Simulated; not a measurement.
# MgS (Fm-3m):H_i (+1), local modes and isotope shifts

Aim: the vibrational modes that H_i brings to MgS (Fm-3m) at charge +1. Model: a cell of 54 host atoms with 1 H put in, relaxed beforehand.

Main program and level: unnamed code; plane-wave PAW DFT, PBEsol; finite-displacement force constants among the atoms nearest to a defect, the others at rest.

### Step 1. The structure

The cell holds 55 atoms: 27 Mg, 27 S and 1 H. Cell: a = 10.992 Å, b = 10.992 Å, c = 10.992 Å, α = 60.0°, β = 60.0°, γ = 60.0°. It derives from MgS (space group Fm-3m). Nearest the centre at fractional (0.587, 0.413, 0.413): H55 at 1.10 Å, S28 at 1.28 Å, Mg45 at 1.48 Å, S22 at 2.71 Å, S40 at 2.85 Å, S26 at 2.86 Å, S44 at 2.93 Å, Mg47 at 2.97 Å. The cell carries charge +1.

The cell's shortest repeat is 11.0 Å.

### Step 2. Vibrational modes, charge +1

Displacing only the atoms next to the defect is far cheaper than the whole cell and serves for modes that stay there; each atom costs up to six self-consistent solves.

The 5 atoms nearest to the defect's light atom are displaced in turn, the others stay at rest.

The input, phon.qp1/input.yaml:

```yaml
crystal:
  lattice:
    - [0.0, 7.77285385, 7.77285385]
    - [7.77285385, 0.0, 7.77285385]
    - [7.77285385, 7.77285385, 0.0]
  atoms:
    - { symbol: Mg, position: [0.00079189286, -0.00109677483, -0.00155190923] }
    - { symbol: S, position: [0.16783823387, 0.16727042328, 0.16548976025] }
    - { symbol: Mg, position: [0.00284113765, -0.00066419536, 0.33238035677] }
    - { symbol: S, position: [0.17063024097, 0.16703370051, 0.49939520834] }
    - { symbol: Mg, position: [0.00095803613, 0.00261699024, 0.66339172561] }
    - { symbol: S, position: [0.16284624898, 0.16333279793, 0.83639439487] }
    - { symbol: Mg, position: [0.00079095977, 0.33445588119, -0.0015533064] }
    - { symbol: S, position: [0.16836659038, 0.50201632299, 0.16602051406] }
    - { symbol: Mg, position: [0.00389733116, 0.33430600378, 0.33135811703] }
    - { symbol: S, position: [0.16634904997, 0.50140821981, 0.50191407664] }
    - { symbol: Mg, position: [-0.00125472327, 0.3353192493, 0.66451516677] }
    - { symbol: S, position: [0.16449360985, 0.5034769429, 0.83474651548] }
    - { symbol: Mg, position: [0.00079254012, 0.67003566871, -0.00155278026] }
    - { symbol: S, position: [0.16799567344, 0.83345332062, 0.16564782588] }
    - { symbol: Mg, position: [0.0006242877, 0.66772661375, 0.33350134549] }
    - { symbol: S, position: [0.16991829345, 0.83165163629, 0.50011295279] }
    - { symbol: Mg, position: [-0.00231343979, 0.6703179667, 0.66553865342] }
    - { symbol: S, position: [0.1653529756, 0.83645280924, 0.83388870449] }
    - { symbol: Mg, position: [0.33472803556, -0.00066364629, 0.00049296331] }
    - { symbol: S, position: [0.50174155342, 0.16703459273, 0.16827927347] }
    - { symbol: Mg, position: [0.33433795078, 0.00100597859, 0.33198830782] }
    - { symbol: S, position: [0.50079836552, 0.1819633656, 0.49844413482] }
    - { symbol: Mg, position: [0.33335959713, 0.00040884023, 0.66588287625] }
    - { symbol: S, position: [0.49732881776, 0.17042935323, 0.8328907833] }
    - { symbol: Mg, position: [0.3337048994, 0.33430509661, 0.00155029755] }
    - { symbol: S, position: [0.50425928085, 0.50140935786, 0.1640034822] }
    - { symbol: Mg, position: [0.3337405521, 0.33722647483, 0.33139122504] }
    - { symbol: S, position: [0.50079558059, 0.49160578209, 0.49844308627] }
    - { symbol: Mg, position: [0.31022922848, 0.32939009483, 0.68901289766] }
    - { symbol: S, position: [0.49912889159, 0.50244346359, 0.82932212864] }
    - { symbol: Mg, position: [0.33585265699, 0.6677250978, -0.00171952667] }
    - { symbol: S, position: [0.50245802946, 0.83165031201, 0.16757184743] }
    - { symbol: Mg, position: [0.3302269102, 0.67150952248, 0.32788004192] }
    - { symbol: S, position: [0.50079347553, 0.82936469051, 0.49844931001] }
    - { symbol: Mg, position: [0.32368578884, 0.67380160505, 0.6755569545] }
    - { symbol: S, position: [0.49984694894, 0.8378156483, 0.82861073075] }
    - { symbol: Mg, position: [0.66574161117, 0.00261124931, -0.0013849584] }
    - { symbol: S, position: [0.83874404488, 0.16333015423, 0.16049673528] }
    - { symbol: Mg, position: [0.66822808325, 0.00041836561, 0.33101318439] }
    - { symbol: S, position: [0.83523709434, 0.17043000303, 0.4949828038] }
    - { symbol: Mg, position: [0.66784615978, 0.00311747386, 0.66549995682] }
    - { symbol: S, position: [0.8335930691, 0.16785812217, 0.83124497444] }
    - { symbol: Mg, position: [0.66686065536, 0.33531970844, -0.00360173517] }
    - { symbol: S, position: [0.83709084509, 0.50347341717, 0.1621496349] }
    - { symbol: Mg, position: [0.69136720323, 0.3293887847, 0.30787374594] }
    - { symbol: S, position: [0.8316685523, 0.50244042608, 0.49678403339] }
    - { symbol: Mg, position: [0.67135892749, 0.33037970265, 0.66901503849] }
    - { symbol: S, position: [0.83374980712, 0.50135844429, 0.83140202508] }
    - { symbol: Mg, position: [0.66788342626, 0.67031962473, -0.00465913532] }
    - { symbol: S, position: [0.83623568333, 0.83645274446, 0.16300605384] }
    - { symbol: Mg, position: [0.67790175536, 0.67380215242, 0.32133984139] }
    - { symbol: S, position: [0.8309613795, 0.83781235815, 0.49749995601] }
    - { symbol: Mg, position: [0.66725302397, 0.6680897394, 0.66490587362] }
    - { symbol: S, position: [0.83322000852, 0.83716093394, 0.83087382249] }
    - { symbol: H, position: [0.50079684631, 0.3614004631, 0.49843852555] }
  host:
    repeats: [3, 3, 3]
    atoms:
      - { symbol: Mg, position: [0.0, 0.0, 0.0] }
      - { symbol: S, position: [0.5, 0.5, 0.5] }
total_charge: 1
basis:
  ecutwfc: 420
  xc_grid: 2
hamiltonian:
  xc: pbesol
kpoints:
  mp_grid: { grid: [1, 1, 1] }
scf:
  occupations: { method: fermi_dirac, width: 0.01 }
  max_iter: 100
output: {}
checkpoint:
  read: "../qp1.relax_smeared.run"
  write: "../phon.qp1.run"
  compress: false
  write_wavefunctions: false
  write_every: 100000
phonons:
  supercell: [1, 1, 1]
  displaced_sites: [21, 27, 28, 44, 54]
```

Launch:

```
dft run input.yaml --threads 4 --pin off --max-ram 7536MiB --backend cpu --events-out ev --progress --plain --runs-dir out
```

Numbers of over 12 decimals in the logs are rounded to 6 here.

The log of the run:

```text
[... repeated set-up lines and file paths are left out, and long positions are rounded to six places ...]
Warning: the atoms were moved onto the symmetric positions of the space group found under crystal.symmetry.tolerance 1.0e-5 (fractional; [...]
Warning: checkpoint.read: the run can stay near the saved state's solution: 47 site(s) moved relative to the saved geometry (max |Δs| = 8.175e-6 fractional); [...]
Engine: dft, x86_64-unknown-linux-gnu
Pseudopotentials: kind: paw
Pseudopotential: Mg, paw, valence charge 10, recommended cutoff 420 eV (normal), Mg.paw
Pseudopotential: S, paw, valence charge 6, recommended cutoff 420 eV (normal), S.paw
Pseudopotential: H, paw, valence charge 1, recommended cutoff 420 eV (normal), H.paw
Functional definition: PBEsol
  exchange = pbesol_x
  correlation = pbesol_c
Crystal: 55 atoms, lattice volume = 939.229 Å³
Basis set: ecut = 420 eV, 18197 PW (Γ), exchange–correlation on 150×150×150 points (8 copies of the dense FFT grid, shifted against one another)
Bands: 271, of which v1, the nominal top of the filled ones, is band 216 counted from 1 (215 counted from 0)
Symmetry: 4 space group operations
k-points: 1
Non-local potential: Mg, projectors of the file, l = 0: 3, l = 1: 2, l = 2: 1
Non-local potential: S, projectors of the file, l = 0: 2, l = 1: 2, l = 2: 2
Non-local potential: H, projectors of the file, l = 0: 2, l = 1: 1
PAW form: soft (Blöchl's): semilocal exchange-correlation on the pseudo side does not see the compensation charge
PAW frozen core: Mg, regenerated for the run's functional, and the local potential with it (the file was generated under x = pbe(κ = 0.804, μ = 0.219515), c = pbe(β = 0.066725))
PAW frozen core: S, regenerated for the run's functional, and the local potential with it (the file was generated under x = pbe(κ = 0.804, μ = 0.219515), c = pbe(β = 0.066725))
PAW one-centre angular grid: Mg, 110 points (default); XC on 64 Gauss nodes
PAW one-centre angular grid: S, 110 points (default); XC on 64 Gauss nodes
PAW one-centre angular grid: H, 110 points (default); XC on 64 Gauss nodes
Initial density: read from a saved state, or passed on in memory by an earlier SCF of this step, an earlier step, the calling program or the single point that the run made first, carried with its atoms to this geometry
Initial wavefunctions: pseudopotential atomic-orbital guess
Functional: x = pbesol(κ = 0.804, μ = 0.123457), c = pbesol(β = 0.046)
iter 1 solved again at ethr=7.27e-9 eV; its pass at ethr=3.10e-3 eV (dr2=3.14e-5 eV) is discarded
SCF iter   1: F=—  HF=-75613.354539 eV  |F-HF|=—  |Δ(HF+E_count)|=         —  Δρ=2.00e-6  dr2=4.36e-8  ethr=7.27e-9  ⟨swp⟩=15.0  Hψ=3513  notcnv=0  defer=20
preconditioner: auto → Resta (q_TF=auto, 2.397 Å⁻¹)  ε∞=4.2  [insulator: Δε(μ)=3.075 eV  Ē_g=10.018 eV  σ=0.010 eV  W_gap=1.00  n_scr=228 (ndim 8)  ℏωp=17.8 eV  f_vac=0.000  D(μ)=0.00/eV (n_scr^D=0)  ε∞_Penn≈4.2]
SCF iter   2: F=—  HF=-75613.354614 eV  |F-HF|=—  |Δ(HF+E_count)|=   7.50e-5  Δρ=1.16e-6  dr2=1.55e-8  ethr=1.01e-11  ⟨swp⟩=3.0  Hψ=598  notcnv=0  defer=19
SCF iter   3: F=—  HF=-75613.354614 eV  |F-HF|=—  |Δ(HF+E_count)|=   1.37e-9  Δρ=4.11e-7  dr2=2.24e-9  ethr=3.59e-12  ⟨swp⟩=2.0  Hψ=332  notcnv=0  defer=19
SCF iter   4: F=—  HF=-75613.354614 eV  |F-HF|=—  |Δ(HF+E_count)|=  1.46e-10  Δρ=1.68e-7  dr2=2.44e-10  ethr=1.00e-12  ⟨swp⟩=2.0  Hψ=252  notcnv=0  defer=19
SCF iter   5: F=-75613.354614 eV  HF=-75613.354614 eV  |F-HF|=2.91e-11  |Δ(HF+E_count)|=  2.91e-11  Δρ=3.61e-8  dr2=9.63e-12  ethr=1.00e-12  ⟨swp⟩=18.0  Hψ=1700  notcnv=0
SCF 1 converged in 5 iterations: F = -75613.354614 eV  dr2 = 9.63e-12
[...]
Symmetry: 1 space group operations
[...]
SCF 2 converged in 7 iterations: F = -75613.354603 eV  dr2 = 4.47e-13
[...]
SCF 3 converged in 4 iterations: F = -75613.354596 eV  dr2 = 5.43e-12
[...]
SCF 4 converged in 7 iterations: F = -75613.354600 eV  dr2 = 1.02e-12
[...]
SCF 5 converged in 4 iterations: F = -75613.354597 eV  dr2 = 4.07e-12
[...]
SCF 6 converged in 7 iterations: F = -75613.354581 eV  dr2 = 9.00e-13
[...]
SCF 7 converged in 5 iterations: F = -75613.354596 eV  dr2 = 1.89e-12
Symmetry: 2 space group operations
[...]
SCF 8 converged in 7 iterations: F = -75613.354597 eV  dr2 = 1.27e-12
[...]
SCF 9 converged in 5 iterations: F = -75613.354596 eV  dr2 = 1.69e-12
[...]
SCF 10 converged in 7 iterations: F = -75613.354593 eV  dr2 = 2.35e-12
[...]
SCF 11 converged in 5 iterations: F = -75613.354601 eV  dr2 = 2.06e-12
SCF converged after 5 iterations
Free energy (F): -75613.354614 eV
Harris-Foulkes:  -75613.354614 eV  (|F-HF|=2.91e-11)
Internal energy: -75613.354614 eV  (E = F + TS)
E sigma→0 (E₀):  -75613.354614 eV
Fermi energy:    8.139615 eV
--- Per-component energies (eV) ---
  E_band       = -8858.751989
  E_kinetic    = 5032.893115
  E_local      = -44845.864640  (includes V_loc(G=0)·N_el)
  E_nonlocal   = 3350.457692
  E_hartree    = 15954.155967
  E_xc         = -3420.780300
  E_vxc        = -3431.019073  (∫ρ·V_xc dr)
  E_paw        = -23375.399524  (= ΣΔE_a)
  E_vpaw       = -873.529948  (= ΣTr[D̂ρ^β])
  E_aug_tail   = -0.001103  (compensation charges beyond the density's cutoff)
  E_ewald      = -28312.077733
  E_core_change = 3.261912  (= ΣΔE_core)
  E_smearing   = -0.000000  (= −TS)
  E_closure    = 0.000000  (closes the sum)
  E_deformation_potential = 13.695872  (in the stress; not in F)
  Σ components = -75613.354614   (vs F -75613.354614, Δ=0.00e0)
--- Forces (eV/Å), atoms counted from 1 ---
  atom   1  Mg    -0.00011741     0.00000000    -0.00011741
  atom   2  S      0.00005102     0.00015156     0.00005102
  [... 19 atoms left out ...]
  atom  22  S      0.00174416     0.00000000     0.00174416
  [... 3 atoms left out ...]
  atom  26  S      0.00057486     0.00103529    -0.00011204
  [... 1 atom left out ...]
  atom  28  S     -0.00377650     0.00000000    -0.00377650
  [... 4 atoms left out ...]
  atom  33  Mg     0.00013530    -0.00182996     0.00013530
  [... 6 atoms left out ...]
  atom  40  S      0.00057486    -0.00103529    -0.00011204
  [... 3 atoms left out ...]
  atom  44  S      0.00000958     0.00000000     0.00003798
  atom  45  Mg    -0.00226440     0.00000000     0.00026615
  [... 1 atom left out ...]
  atom  47  Mg     0.00013530     0.00182996     0.00013530
  [... 3 atoms left out ...]
  atom  51  Mg    -0.00024334     0.00000000     0.00231459
  [... 3 atoms left out ...]
  atom  55  H      0.00095811     0.00000000     0.00095811
  max |Σ_I F_I| component: 4.05e-7 eV/Å
--- Band table (eV) ---
  k-point 0: bands = ["-67.9536", "-67.9535", "-67.9425", "-67.9425", [... 263 left out ...] "14.1404", "14.1747", "14.1809", "14.1819"]
--- Phonons: 10 displaced members + reference (amplitude 0.0025 Å, Σ member SCF iterations 58) ---
  symmetry images taken by strict's conditions (phonons.symmetry_images: auto; settled by no image being taken that strict refuses)
  force constants formed among 5 of 55 sites (S 21, S 27, Mg 28, Mg 44, H 54); the other 50 at rest. The modes move the named sites alone.
  the frequencies, the zero-point energy and the sums are of the block with the acoustic sum rule laid on its rows. Row sums over every site: 1.1e-4 eV/Å² at the most
  transpose residual: 6.0e-5 eV/Å²
  largest component of a force at the reference: 3.8e-3 eV/Å on a named site, 2.3e-3 eV/Å on a site at rest
  frequencies among the named sites at Γ of the cell (cm⁻¹): 115.61 166.71 170.56 177.53 196.06 204.69 219.72 220.15 234.87 255.01 273.84 293.33 553.30 1059.02 1683.32
  unstable modes among the named sites: 0
  frequencies as built, with no sum rule (cm⁻¹): 115.61 166.71 170.56 177.53 196.06 204.69 219.72 220.15 234.87 255.01 273.84 293.32 553.31 1059.04 1683.32
  zero-point energy: 0.361023 eV/cell   skipped modes (ω ≤ 0): 0
  not written: the harmonic force-constant file, the file of eigenvectors (these modes' are written with the force constants), the density of states and the dispersion, which are of every site
```

It took 36 s on 4 threads of Intel Xeon Platinum 8488C (Sapphire Rapids), shared host; peak memory 1.2 GiB.

Frequencies (cm⁻¹): 116, 167, 171, 178, 196, 205, 220, 220, 235, 255, 274, 293, 553, 1059, 1683.

The highest modes, neighbours within 0.3 cm⁻¹ together, with the atoms that hold the largest share of the mass-weighted motion:

```tsv
mode (cm⁻¹)	modes	mostly on	share
1683	1	H55	0.95
1059	1	H55	0.98
553	1	H55	0.97
293	1	2 Mg atoms	0.98
274	1	2 Mg atoms	0.71
255	1	2 Mg atoms	0.81
235	1	2 Mg atoms	0.95
220	1	2 Mg atoms	0.64
220	1	2 Mg atoms	1.00
205	1	S22	0.65
196	1	2 S atoms	0.68
178	1	S22	0.74
```

Displacements in the mode at 1683 cm⁻¹, the longest set to 1:

```tsv
atom	x	y	z
H55	-0.71	0.00	-0.71
S28	0.03	0.00	0.03
```

The same force constants with one atom's mass changed (harmonic; one of equivalent atoms and modes; a selection: the three modes with most weight on each atom were tried, and rows pass where the shift fits the atom's share). 0.113 u is the muon, whose zero-point motion makes the harmonic value poor.

```tsv
atom	mass (u)	new mass (u)	mode (cm⁻¹)	with the new mass (cm⁻¹)	old over new
H55	1.008	0.113	1683	4918	0.342
H55	1.008	0.113	1059	3135	0.338
H55	1.008	0.113	553	1633	0.339
H55	1.008	2.014	1683	1218	1.382
H55	1.008	2.014	1059	756	1.402
H55	1.008	2.014	553	397	1.392
H55	1.008	3.016	1683	1017	1.655
H55	1.008	3.016	1059	623	1.699
H55	1.008	3.016	553	332	1.669
S22	32.060	33.968	205	200	1.021
S22	32.060	33.968	196	193	1.016
S22	32.060	33.968	178	174	1.020
S28	32.060	33.968	171	166	1.026
S28	32.060	33.968	167	162	1.028
S28	32.060	33.968	116	113	1.021
```

### Step 3. Results

| Item | Value |
| --- | --- |
| atoms displaced | 5 |
| highest modes | 1683, 1059, 553, 293 cm⁻¹ |
| highest mode lies on | H55, share 0.95 |

**Reading.** The highest mode among the displaced atoms lies at 1683 cm⁻¹, with a share of 0.95 on H55. More than 3 % above the host's highest zone-centre mode (397 cm⁻¹, from a linear-response run of the host's unit cell, which may be at another functional or a lower cutoff, so it is good to some per cent) lie 1683 cm⁻¹ (H55), 1059 cm⁻¹ (H55), 553 cm⁻¹ (H55). A mode above the host's spectrum can't spread into the crystal, and holding atoms can only lower the highest mode, so that one is local unless the host has higher modes off the zone centre. In the relaxed cell the nearest neighbours of H55 are S28 at 1.43 Å, S22 at 1.97 Å and Mg45 at 2.12 Å. Deuterium moves the 1683 cm⁻¹ mode to 1218 cm⁻¹, a ratio of 1.382 against √2 = 1.414 for a hydrogen on a fixed wall. These values are harmonic: anharmonicity lowers a free stretch of hydrogen by some per cent, and for hydrogen in a short hydrogen bond or a bridge it is much larger. Limits: harmonic modes at zero temperature, the far atoms held, one cell of 55 atoms sampled at the zone centre, and PBEsol's own bond lengths, which move frequencies by a few per cent.

[Logs are printed without paths, hosts, clocks, repeated set-up lines and the standing remarks that a program may print on its own settings, such as how far it seeks lower states.]

[Hosts, paths, dates, database ids (printed as entryN), source tags and the programs' standing remarks are cut or masked in the printed files.]

[For some hosts the program warned that the k-mesh of the response run may be too coarse for force constants and the static dielectric constant; such warnings are not shown here.]
